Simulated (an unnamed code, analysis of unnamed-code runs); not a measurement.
# V_F (0) in a 64-atom cell of KPF6 (R-3)

Aim: the structure, spin and electronic states of V_F in KPF6 (R-3) with charge 0. The model is a cell of 64 host atoms with 1 F taken out.

Main program and level: unnamed code; plane-wave PAW DFT, PBEsol; relaxation and single points of a defect supercell.

### 1. Set-up

The cell holds 63 atoms: 8 K, 8 P and 47 F. Its edges and angles: a = 9.659 Å, b = 9.659 Å, c = 9.659 Å, α = 98.2°, β = 98.2°, γ = 98.2°. It derives from KPF6 (space group R-3). Nearest the centre at fractional (0.624, 0.462, 0.614): P57 at 1.63 Å, F51 at 2.29 Å, F32 at 2.29 Å, F37 at 2.31 Å, F14 at 2.31 Å, K41 at 2.90 Å, K56 at 2.91 Å, F45 at 2.93 Å.

Known beforehand: the electronic dielectric constant, (1.89, 1.89, 1.92), and the static one, (7.50, 7.50, 5.15), from a response run on this crystal (DFPT, PBEsol) at that run's own cell.

The cell's shortest repeat is 9.7 Å.

The run is spin-polarised, with the moment locked to 1 μB.

### 2. Relaxing the atoms, PBEsol

Each atom starts 0.05 Å or so off its site in a random direction. Forces are taken at the zone centre alone. The electron count is odd, so at least one spin is unpaired; this run locks the moment at 1 μB.

The input, q0_M1.relax_smeared/input.yaml:

```yaml
crystal:
  lattice:
    - [7.29980808, 4.21454616, 4.71586217]
    - [-7.29980808, 4.21454616, 4.71586217]
    - [0.0, -8.42909232, 4.71586217]
  atoms:
    - { symbol: K, position: [0.25, 0.25, 0.25] }
    - { symbol: P, position: [0.0, 0.0, 0.0] }
    - { symbol: F, position: [0.12443207, 0.46241874, 0.11366522] }
    - { symbol: F, position: [0.11366522, 0.12443207, 0.46241874] }
    - { symbol: F, position: [0.03758126, 0.38633478, 0.37556793] }
    - { symbol: F, position: [0.38633478, 0.37556793, 0.03758126] }
    - { symbol: F, position: [0.37556793, 0.03758126, 0.38633478] }
    - { symbol: F, position: [0.46241874, 0.11366522, 0.12443207] }
    - { symbol: K, position: [0.25, 0.25, 0.75] }
    - { symbol: P, position: [0.0, 0.0, 0.5] }
    - { symbol: F, position: [0.12443207, 0.46241874, 0.61366522] }
    - { symbol: F, position: [0.11366522, 0.12443207, 0.96241874] }
    - { symbol: F, position: [0.03758126, 0.38633478, 0.87556793] }
    - { symbol: F, position: [0.38633478, 0.37556793, 0.53758126] }
    - { symbol: F, position: [0.37556793, 0.03758126, 0.88633478] }
    - { symbol: F, position: [0.46241874, 0.11366522, 0.62443207] }
    - { symbol: K, position: [0.25, 0.75, 0.25] }
    - { symbol: P, position: [0.0, 0.5, 0.0] }
    - { symbol: F, position: [0.12443207, 0.96241874, 0.11366522] }
    - { symbol: F, position: [0.11366522, 0.62443207, 0.46241874] }
    - { symbol: F, position: [0.03758126, 0.88633478, 0.37556793] }
    - { symbol: F, position: [0.38633478, 0.87556793, 0.03758126] }
    - { symbol: F, position: [0.37556793, 0.53758126, 0.38633478] }
    - { symbol: F, position: [0.46241874, 0.61366522, 0.12443207] }
    - { symbol: K, position: [0.25, 0.75, 0.75] }
    - { symbol: P, position: [0.0, 0.5, 0.5] }
    - { symbol: F, position: [0.12443207, 0.96241874, 0.61366522] }
    - { symbol: F, position: [0.11366522, 0.62443207, 0.96241874] }
    - { symbol: F, position: [0.03758126, 0.88633478, 0.87556793] }
    - { symbol: F, position: [0.38633478, 0.87556793, 0.53758126] }
    - { symbol: F, position: [0.37556793, 0.53758126, 0.88633478] }
    - { symbol: F, position: [0.46241874, 0.61366522, 0.62443207] }
    - { symbol: K, position: [0.75, 0.25, 0.25] }
    - { symbol: P, position: [0.5, 0.0, 0.0] }
    - { symbol: F, position: [0.62443207, 0.46241874, 0.11366522] }
    - { symbol: F, position: [0.61366522, 0.12443207, 0.46241874] }
    - { symbol: F, position: [0.53758126, 0.38633478, 0.37556793] }
    - { symbol: F, position: [0.88633478, 0.37556793, 0.03758126] }
    - { symbol: F, position: [0.87556793, 0.03758126, 0.38633478] }
    - { symbol: F, position: [0.96241874, 0.11366522, 0.12443207] }
    - { symbol: K, position: [0.75, 0.25, 0.75] }
    - { symbol: P, position: [0.5, 0.0, 0.5] }
    - { symbol: F, position: [0.61366522, 0.12443207, 0.96241874] }
    - { symbol: F, position: [0.53758126, 0.38633478, 0.87556793] }
    - { symbol: F, position: [0.88633478, 0.37556793, 0.53758126] }
    - { symbol: F, position: [0.87556793, 0.03758126, 0.88633478] }
    - { symbol: F, position: [0.96241874, 0.11366522, 0.62443207] }
    - { symbol: K, position: [0.75, 0.75, 0.25] }
    - { symbol: P, position: [0.5, 0.5, 0.0] }
    - { symbol: F, position: [0.62443207, 0.96241874, 0.11366522] }
    - { symbol: F, position: [0.61366522, 0.62443207, 0.46241874] }
    - { symbol: F, position: [0.53758126, 0.88633478, 0.37556793] }
    - { symbol: F, position: [0.88633478, 0.87556793, 0.03758126] }
    - { symbol: F, position: [0.87556793, 0.53758126, 0.38633478] }
    - { symbol: F, position: [0.96241874, 0.61366522, 0.12443207] }
    - { symbol: K, position: [0.75, 0.75, 0.75] }
    - { symbol: P, position: [0.5, 0.5, 0.5] }
    - { symbol: F, position: [0.62443207, 0.96241874, 0.61366522] }
    - { symbol: F, position: [0.61366522, 0.62443207, 0.96241874] }
    - { symbol: F, position: [0.53758126, 0.88633478, 0.87556793] }
    - { symbol: F, position: [0.88633478, 0.87556793, 0.53758126] }
    - { symbol: F, position: [0.87556793, 0.53758126, 0.88633478] }
    - { symbol: F, position: [0.96241874, 0.61366522, 0.62443207] }
  host:
    repeats: [2, 2, 2]
    atoms:
      - { symbol: K, position: [0.5, 0.5, 0.5] }
      - { symbol: P, position: [0.0, 0.0, 0.0] }
      # ... 6 more atoms of the perfect host
basis:
  ecutwfc: 420
  xc_grid: 2
hamiltonian:
  xc: pbesol
  pseudopotentials: { kind: paw, paw: { folder: soft_1 }, xc_functional: pbe }
kpoints:
  mp_grid: { grid: [1, 1, 1] }
magnetization:
  spin_polarized: true
  initial_magnetization: 1
  spin_locking: { lock_magnetization: hard }
scf:
  occupations: { method: fermi_dirac, width: 0.01 }
  max_iter: 100
output:
  forces: true
  charged_corrections:
    epsilon: [1.89, 1.89, 1.92]
    static_epsilon: [7.5, 7.5, 5.15]
    defect_position: [0.624432, 0.462419, 0.613665]
relax:
  f_tol: 0.01
  max_steps: 80
  random_displacement: { amplitude: 0.05, seed: 1708 }
checkpoint:
  write: "../q0_M1.relax_smeared.run"
  compress: false
  write_wavefunctions: true
  write_every: 100000
```

On the command line:

```console
> dft run input.yaml --threads 4 --pin off --max-ram 11304MiB --backend cpu --events-out ev --progress --plain --runs-dir out
```

Numbers of over 12 decimals in the logs are rounded to 6 here.

The program printed:

```text
[... repeated set-up lines and file paths are left out, and long positions are rounded to six places ...]
Engine: dft, aarch64-unknown-linux-gnu
Pseudopotentials: kind: paw
Pseudopotential: K, paw, valence charge 9, recommended cutoff 420 eV (normal), soft_1/K.paw
Pseudopotential: P, paw, valence charge 5, recommended cutoff 420 eV (normal), soft_1/P.paw
Pseudopotential: F, paw, valence charge 7, recommended cutoff 420 eV (normal), soft_1/F.paw
Functional definition: PBEsol
  exchange = pbesol_x
  correlation = pbesol_c
Crystal: 63 atoms, lattice volume = 870.512 Å³
Basis set: ecut = 420 eV, 16965 PW (Γ), exchange–correlation on 144×144×144 points (8 copies of the dense FFT grid, shifted against one another)
Bands: 284, of which v1, the nominal top of the filled ones, is band 221 counted from 1 (220 counted from 0)
Symmetry: 1 space group operations
k-points: 1
Non-local potential: K, projectors of the file, l = 0: 3, l = 1: 2, l = 2: 2
Non-local potential: P, projectors of the file, l = 0: 2, l = 1: 2, l = 2: 1
Non-local potential: F, projectors of the file, l = 0: 2, l = 1: 2, l = 2: 1
PAW form: soft (Blöchl's): semilocal exchange-correlation on the pseudo side does not see the compensation charge
PAW frozen core: K, regenerated for the run's functional, and the local potential with it (the file was generated under x = pbe(κ = 0.804, μ = 0.219515), c = pbe(β = 0.066725))
PAW frozen core: P, regenerated for the run's functional, and the local potential with it (the file was generated under x = pbe(κ = 0.804, μ = 0.219515), c = pbe(β = 0.066725))
PAW frozen core: F, regenerated for the run's functional, and the local potential with it (the file was generated under x = pbe(κ = 0.804, μ = 0.219515), c = pbe(β = 0.066725))
PAW one-centre angular grid: K, 110 points (default); XC on 64 Gauss nodes
PAW one-centre angular grid: P, 110 points (default); XC on 64 Gauss nodes
PAW one-centre angular grid: F, 110 points (default); XC on 64 Gauss nodes
Initial density: superposition of atomic densities (chi_scale 0.1, normalization cell, long waves kept (reshape's long-wave potential 0.19 eV rms))
Starting moments: Σ|m| = 1 μB on 63 of 63 sites
Initial wavefunctions: pseudopotential atomic-orbital guess
Functional: x = pbesol(κ = 0.804, μ = 0.123457), c = pbesol(β = 0.046)
SCF iter   1: F=—  HF=-55741.654354 eV  |F-HF|=—  |Δ(HF+E_count)|=         —  Δρ=3.59e-2 (↑3.53e-2 ↓3.59e-2)  dr2=6.10e1  dr2_m=2.40e-1  M=1.000 μB ∫|m|=1.047 μB  β_m=0.30  ethr=3.10e-3  ⟨swp⟩=9.0  Hψ=3263  notcnv=0  defer=8
preconditioner: auto → Resta (q_TF=auto, 2.436 Å⁻¹)  ε∞=3.5  [insulator: Δε(μ)=2.738 eV  Ē_g=16.326 eV  σ=0.010 eV  W_gap=1.00  n_scr=212 (ndim 8)  ℏωp=25.9 eV  f_vac=0.079  D(μ)=0.00/eV (n_scr^D=0)  ε∞_Penn≈3.5]
spin=Collinear: Resta preconditioning applied to the charge; magnetization (m = ρ↑ − ρ↓) channel mixes plain (no charge-response kernel on spin).
SCF iter   2: F=—  HF=-55728.083868 eV  |F-HF|=—  |Δ(HF+E_count)|=    1.36e1  Δρ=2.47e-2 (↑2.44e-2 ↓2.47e-2)  dr2=3.09e1  dr2_m=1.51e-1  M=1.000 μB ∫|m|=1.042 μB  β_m=0.64  ethr=3.10e-3  ⟨swp⟩=4.0  Hψ=1123  notcnv=0  defer=114
SCF iter   3: F=—  HF=-55713.992774 eV  |F-HF|=—  |Δ(HF+E_count)|=    1.41e1  Δρ=5.34e-3 (↑5.34e-3 ↓5.32e-3)  dr2=1.44e0  dr2_m=1.31e-3  M=1.000 μB ∫|m|=1.038 μB  β_m=0.82  ethr=3.10e-3  ⟨swp⟩=5.0  Hψ=1598  notcnv=0  defer=114
SCF iter   4: F=—  HF=-55713.562927 eV  |F-HF|=—  |Δ(HF+E_count)|=   4.30e-1  Δρ=4.43e-3 (↑4.38e-3 ↓4.43e-3)  dr2=3.95e-1  dr2_m=2.69e-4  M=1.000 μB ∫|m|=1.037 μB  β_m=0.73  ethr=3.26e-4  ⟨swp⟩=5.5  Hψ=909  notcnv=0  defer=114
SCF iter   5: F=—  HF=-55713.454871 eV  |F-HF|=—  |Δ(HF+E_count)|=   1.08e-1  Δρ=8.03e-4 (↑7.82e-4 ↓8.03e-4)  dr2=1.67e-2  dr2_m=4.54e-5  M=1.000 μB ∫|m|=1.047 μB  β_m=0.83  ethr=8.95e-5  ⟨swp⟩=5.0  Hψ=1064  notcnv=0  defer=111
SCF iter   6: F=—  HF=-55713.465221 eV  |F-HF|=—  |Δ(HF+E_count)|=   1.04e-2  Δρ=3.60e-4 (↑3.36e-4 ↓3.60e-4)  dr2=2.95e-3  dr2_m=1.98e-5  M=1.000 μB ∫|m|=1.035 μB  β_m=0.84  ethr=3.78e-6  ⟨swp⟩=6.0  Hψ=1083  notcnv=0  defer=110
SCF iter   7: F=—  HF=-55713.466622 eV  |F-HF|=—  |Δ(HF+E_count)|=   1.40e-3  Δρ=2.20e-4 (↑2.20e-4 ↓2.07e-4)  dr2=9.74e-4  dr2_m=5.17e-6  M=1.000 μB ∫|m|=1.034 μB  β_m=0.73  ethr=6.69e-7  ⟨swp⟩=3.0  Hψ=976  notcnv=0  defer=110
SCF iter   8: F=—  HF=-55713.468458 eV  |F-HF|=—  |Δ(HF+E_count)|=   1.84e-3  Δρ=4.17e-5 (↑4.17e-5 ↓3.76e-5)  dr2=4.74e-5  dr2_m=1.12e-6  M=1.000 μB ∫|m|=1.033 μB  β_m=0.86  ethr=2.21e-7  ⟨swp⟩=2.5  Hψ=993  notcnv=0  defer=110
SCF iter   9: F=—  HF=-55713.468516 eV  |F-HF|=—  |Δ(HF+E_count)|=   5.78e-5  Δρ=1.95e-5 (↑1.95e-5 ↓1.93e-5)  dr2=8.77e-6  dr2_m=2.40e-8  M=1.000 μB ∫|m|=1.033 μB  β_m=0.78  ethr=1.07e-8  ⟨swp⟩=3.0  Hψ=965  notcnv=0  defer=110
SCF iter  10: F=-55713.468515 eV  HF=-55713.468516 eV  |F-HF|=2.31e-7  |Δ(HF+E_count)|=   1.99e-7  Δρ=6.43e-6 (↑6.07e-6 ↓6.43e-6)  dr2=1.26e-6  dr2_m=3.02e-9  M=1.000 μB ∫|m|=1.033 μB  ethr=5.67e-10  ⟨swp⟩=5.0  Hψ=1792  notcnv=0
SCF 1 converged in 10 iterations: F = -55713.468515 eV  dr2 = 1.26e-6
  greatest PAW one-centre occupation: 0.986 electrons in one spin orbital (limit 2), on the K atom at site 24 (counted from 0), in its partial waves of l = 0
relax step   1: F+E_penalty+E_count = -55713.46851546 eV  Δ(F+E_penalty+E_count) = +0.000e0 eV  max|allowed force component| = 3.179e0 eV/Å  Δτ_max = 0.0000 Å  (10 SCF iters, dr2 threshold 2.50e-6 eV, accepted)
[... the SCF cycles and remarks between the steps are left out from here to the last step ...]
relax step   2: F+E_penalty+E_count = -55714.20803710 eV  Δ(F+E_penalty+E_count) = -7.395e-1 eV  max|allowed force component| = 2.233e0 eV/Å  Δτ_max = 0.1099 Å  (6 SCF iters, dr2 threshold 1.00e-4 eV, accepted)
relax step   3: F+E_penalty+E_count = -55714.70913117 eV  Δ(F+E_penalty+E_count) = -5.011e-1 eV  max|allowed force component| = 6.959e-1 eV/Å  Δτ_max = 0.1656 Å  (6 SCF iters, dr2 threshold 1.00e-4 eV, accepted)
relax step   4: F+E_penalty+E_count = -55714.82858628 eV  Δ(F+E_penalty+E_count) = -1.195e-1 eV  max|allowed force component| = 6.928e-2 eV/Å  Δτ_max = 0.0994 Å  (6 SCF iters, dr2 threshold 4.70e-5 eV, accepted)
relax step   5: F+E_penalty+E_count = -55714.83430538 eV  Δ(F+E_penalty+E_count) = -5.719e-3 eV  max|allowed force component| = 1.851e-2 eV/Å  Δτ_max = 0.0502 Å  (8 SCF iters, dr2 threshold 3.00e-7 eV, accepted)
relax step   6: F+E_penalty+E_count = -55714.83604044 eV  Δ(F+E_penalty+E_count) = -1.735e-3 eV  max|allowed force component| = 5.929e-3 eV/Å  Δτ_max = 0.0197 Å  (8 SCF iters, accepted)
SCF iter   1: F=—  HF=-55714.834236 eV  |F-HF|=—  |Δ(HF+E_count)|=         —  Δρ=8.73e-4 (↑8.66e-4 ↓8.73e-4)  dr2=3.92e-3  dr2_m=5.07e-5  M=1.000 μB ∫|m|=1.036 μB  β_m=0.30  ethr=1.74e-5  ⟨swp⟩=6.0  Hψ=1596  notcnv=0  defer=110
SCF iter   2: F=—  HF=-55714.834282 eV  |F-HF|=—  |Δ(HF+E_count)|=   4.62e-5  Δρ=6.04e-4 (↑5.98e-4 ↓6.04e-4)  dr2=1.78e-3  dr2_m=2.66e-5  M=1.000 μB ∫|m|=1.036 μB  β_m=0.60  ethr=8.88e-7  ⟨swp⟩=2.0  Hψ=699  notcnv=0  defer=110
SCF iter   3: F=—  HF=-55714.834496 eV  |F-HF|=—  |Δ(HF+E_count)|=   2.15e-4  Δρ=8.64e-5 (↑8.64e-5 ↓8.64e-5)  dr2=9.35e-5  dr2_m=4.44e-7  M=1.000 μB ∫|m|=1.036 μB  β_m=0.57  ethr=4.05e-7  ⟨swp⟩=2.0  Hψ=762  notcnv=0  defer=110
SCF iter   4: F=—  HF=-55714.836318 eV  |F-HF|=—  |Δ(HF+E_count)|=   1.82e-3  Δρ=1.99e-5 (↑1.99e-5 ↓1.94e-5)  dr2=5.13e-6  dr2_m=3.79e-8  M=1.000 μB ∫|m|=1.036 μB  β_m=0.63  ethr=2.12e-8  ⟨swp⟩=2.0  Hψ=867  notcnv=0  defer=110
SCF iter   5: F=—  HF=-55714.836319 eV  |F-HF|=—  |Δ(HF+E_count)|=   1.40e-6  Δρ=5.92e-6 (↑5.92e-6 ↓5.90e-6)  dr2=6.61e-7  dr2_m=2.51e-9  M=1.000 μB ∫|m|=1.036 μB  β_m=0.73  ethr=1.16e-9  ⟨swp⟩=3.5  Hψ=1022  notcnv=0  defer=110
SCF iter   6: F=-55714.836319 eV  HF=-55714.836319 eV  |F-HF|=1.02e-8  |Δ(HF+E_count)|=   3.41e-7  Δρ=1.89e-6 (↑1.84e-6 ↓1.89e-6)  dr2=7.96e-8  dr2_m=2.45e-10  M=1.000 μB ∫|m|=1.036 μB  ethr=2.27e-11  ⟨swp⟩=5.0  Hψ=1806  notcnv=0
SCF 7 converged in 6 iterations: F = -55714.836319 eV  dr2 = 7.96e-8
relax step   7: F+E_penalty+E_count = -55714.83631945 eV  Δ(F+E_penalty+E_count) = -2.790e-4 eV  max|allowed force component| = 7.720e-3 eV/Å  Δτ_max = 0.0133 Å  (6 SCF iters, accepted)
NSCF: frozen V_eff on 1 k-points
the band table was solved once a step of the walk had ended and its energy, with any forces and stress, was formed, with the checks that follow a solve (2450 applications of the Hamiltonian). They found nothing against the state; [...]
SCF converged after 6 iterations
Stability checked in part: among states of this total moment the steps that led to this state did not find it unstable. No probe was made; neither looks for a lower state of another moment (fixed_total_moment; see scf.lower_state_search)
Magnetization: 1.0000 μB (221.0000 up, 220.0000 down)
Absolute magnetization: 1.0403 μB (∫|ρ↑−ρ↓|, with the PAW one-centre terms)
Spin contamination: 0.0014 ħ² per cell (⟨S²⟩ above its minimum at these occupations)
Per-site moments (μB) at R_I (Å): [(0.000555966, 1.164614), (2.0919263874441907e-5, 0.669756), (9.99216441467197e-6, 0.672058), [... 60 left out ...]
Free energy (F): -55714.836319 eV
Harris-Foulkes:  -55714.836319 eV  (|F-HF|=1.02e-8)
Internal energy: -55714.836319 eV  (E = F + TS)
E sigma→0 (E₀):  -55714.836319 eV
Fermi energy:    5.031194 (↑ 5.982033, ↓ 3.134945) eV
--- Per-component energies (eV) ---
  E_band       = -3457.586004
  E_kinetic    = 11979.473783
  E_local      = -37921.253636  (includes V_loc(G=0)·N_el)
  E_nonlocal   = 4435.765467
  E_hartree    = 14096.636478
  E_xc         = -5233.973559
  E_vxc        = -6431.325224  (∫ρ·V_xc dr)
  E_paw        = -19749.354863  (= ΣΔE_a)
  E_vpaw       = -3713.551623  (= ΣTr[D̂ρ^β])
  E_aug_tail   = 0.033289  (compensation charges beyond the density's cutoff)
  E_ewald      = -23325.389935
  E_core_change = 3.226656  (= ΣΔE_core)
  E_smearing   = -0.000000  (= −TS)
  E_closure    = -0.000000  (closes the sum)
  Σ components = -55714.836319   (vs F -55714.836319, Δ=0.00e0)
--- Forces (eV/Å), atoms counted from 1 ---
  atom   1  K      0.00105968    -0.00046908     0.00064551
  atom   2  P     -0.00513430     0.00261735     0.00358306
  [... 11 atoms left out ...]
  atom  14  F     -0.00035676     0.00021580    -0.00136348
  [... 17 atoms left out ...]
  atom  32  F     -0.00223058    -0.00054010    -0.00038455
  [... 4 atoms left out ...]
  atom  37  F      0.00068887     0.00053210    -0.00082496
  [... 3 atoms left out ...]
  atom  41  K      0.00086104    -0.00105364    -0.00065515
  [... 2 atoms left out ...]
  atom  44  F      0.00167607     0.00008640     0.00038335
  atom  45  F      0.00072654    -0.00066958    -0.00013611
  [... 5 atoms left out ...]
  atom  51  F      0.00075793     0.00185391    -0.00158742
  [... 4 atoms left out ...]
  atom  56  K      0.00091455    -0.00037107    -0.00048852
  atom  57  P      0.00175462    -0.00036836     0.00261423
  [... 4 atoms left out ...]
  atom  62  F      0.00132274     0.00001676     0.00074281
  [... 1 atom left out ...]
  max |Σ_I F_I| component: 1.29e-4 eV/Å
--- Band table (eV) ---
  k-point 0 ↑: bands = ["-25.2193", "-25.1615", "-25.1110", "-25.1031", [... 276 left out ...] "13.2044", "13.2212", "13.2221", "13.2549"]
  k-point 0 ↓: bands = ["-25.2186", "-25.1615", "-25.1102", "-25.1024", [... 276 left out ...] "13.2069", "13.2247", "13.2255", "13.2585"]
--- Relaxed structure (7 steps of the walk, 7 accepted, 0 SCFs on fresh bases) ---
  F+E_penalty+E_count = -55714.83631945 eV   max|allowed force component| = 7.720e-3 eV/Å
  atoms:
    - { symbol: K, position: [0.248937, 0.249677, 0.248243] }
    - { symbol: P, position: [0.000680, -0.002363, 0.000379] }
    [... 11 atoms left out ...]
    - { symbol: F, position: [0.370664, 0.376121, 0.529090] }
    [... 17 atoms left out ...]
    - { symbol: F, position: [0.469035, 0.614587, 0.632785] }
    [... 4 atoms left out ...]
    - { symbol: F, position: [0.529565, 0.382824, 0.364727] }
    [... 3 atoms left out ...]
    - { symbol: K, position: [0.757355, 0.240393, 0.757422] }
    [... 2 atoms left out ...]
    - { symbol: F, position: [0.542107, 0.391814, 0.865006] }
    - { symbol: F, position: [0.870393, 0.385198, 0.541087] }
    [... 5 atoms left out ...]
    - { symbol: F, position: [0.627216, 0.621337, 0.469134] }
    [... 4 atoms left out ...]
    - { symbol: K, position: [0.748137, 0.754630, 0.748718] }
    - { symbol: P, position: [0.497788, 0.499248, 0.497654] }
    [... 4 atoms left out ...]
    - { symbol: F, position: [0.878130, 0.531448, 0.884376] }
    [... 1 atom left out ...]
```

Elapsed: 80 s, on 4 threads of Arm Neoverse V2, shared host; peak memory 1.7 GiB; 5.1 min of CPU time.

The steps of the relaxation:

| step | energy less that of the first step (eV) | largest force component (eV/Å) |
| --- | --- | --- |
| 1 | 0.0000 | 3.1791 |
| 2 | -0.7395 | 2.2329 |
| 3 | -1.2406 | 0.6959 |
| 4 | -1.3601 | 0.0693 |
| 5 | -1.3658 | 0.0185 |
| 6 | -1.3675 | 0.0059 |
| 7 | -1.3678 | 0.0077 |

The atoms that moved most (Å, from the sites as typed, ahead of the random displacement, the mean shift of all atoms taken out):

| atom | dx | dy | dz | length |
| --- | --- | --- | --- | --- |
| F45 | -0.188 | -0.058 | -0.011 | 0.197 |
| F11 | -0.085 | -0.138 | -0.038 | 0.167 |
| F14 | -0.120 | 0.006 | -0.109 | 0.162 |
| F5 | -0.016 | -0.146 | -0.040 | 0.152 |
| F23 | -0.059 | 0.071 | 0.119 | 0.151 |
| F51 | 0.120 | -0.014 | 0.084 | 0.147 |
| K41 | 0.122 | -0.074 | 0.027 | 0.145 |
| F44 | -0.008 | 0.130 | 0.000 | 0.130 |

The largest force component ends at 0.0077 eV/Å, within the tolerance of 0.01 eV/Å. The energy fell by 1.37 eV, counted from the randomly displaced start.

Neighbours of the ideal centre at the end:

| atom | distance (Å) |
| --- | --- |
| P57 | 1.651 |
| F51 | 2.217 |
| F32 | 2.253 |
| F37 | 2.420 |
| F14 | 2.454 |
| F45 | 2.743 |
| F44 | 2.803 |
| K56 | 2.940 |

[end of part 1 of 2]

[Logs are printed without paths, hosts, clocks, repeated set-up lines and the standing remarks that a program may print on its own settings, such as how far it seeks lower states.]

[Hosts, paths, dates, database ids (printed as entryN), source tags and the programs' standing remarks are cut or masked in the printed files.]

[A defect's name tells the site on which it was built; relaxed atoms can leave that site.]

[For some hosts the program warned that the k-mesh of the response run may be too coarse for force constants and the static dielectric constant; such warnings are not shown here.]
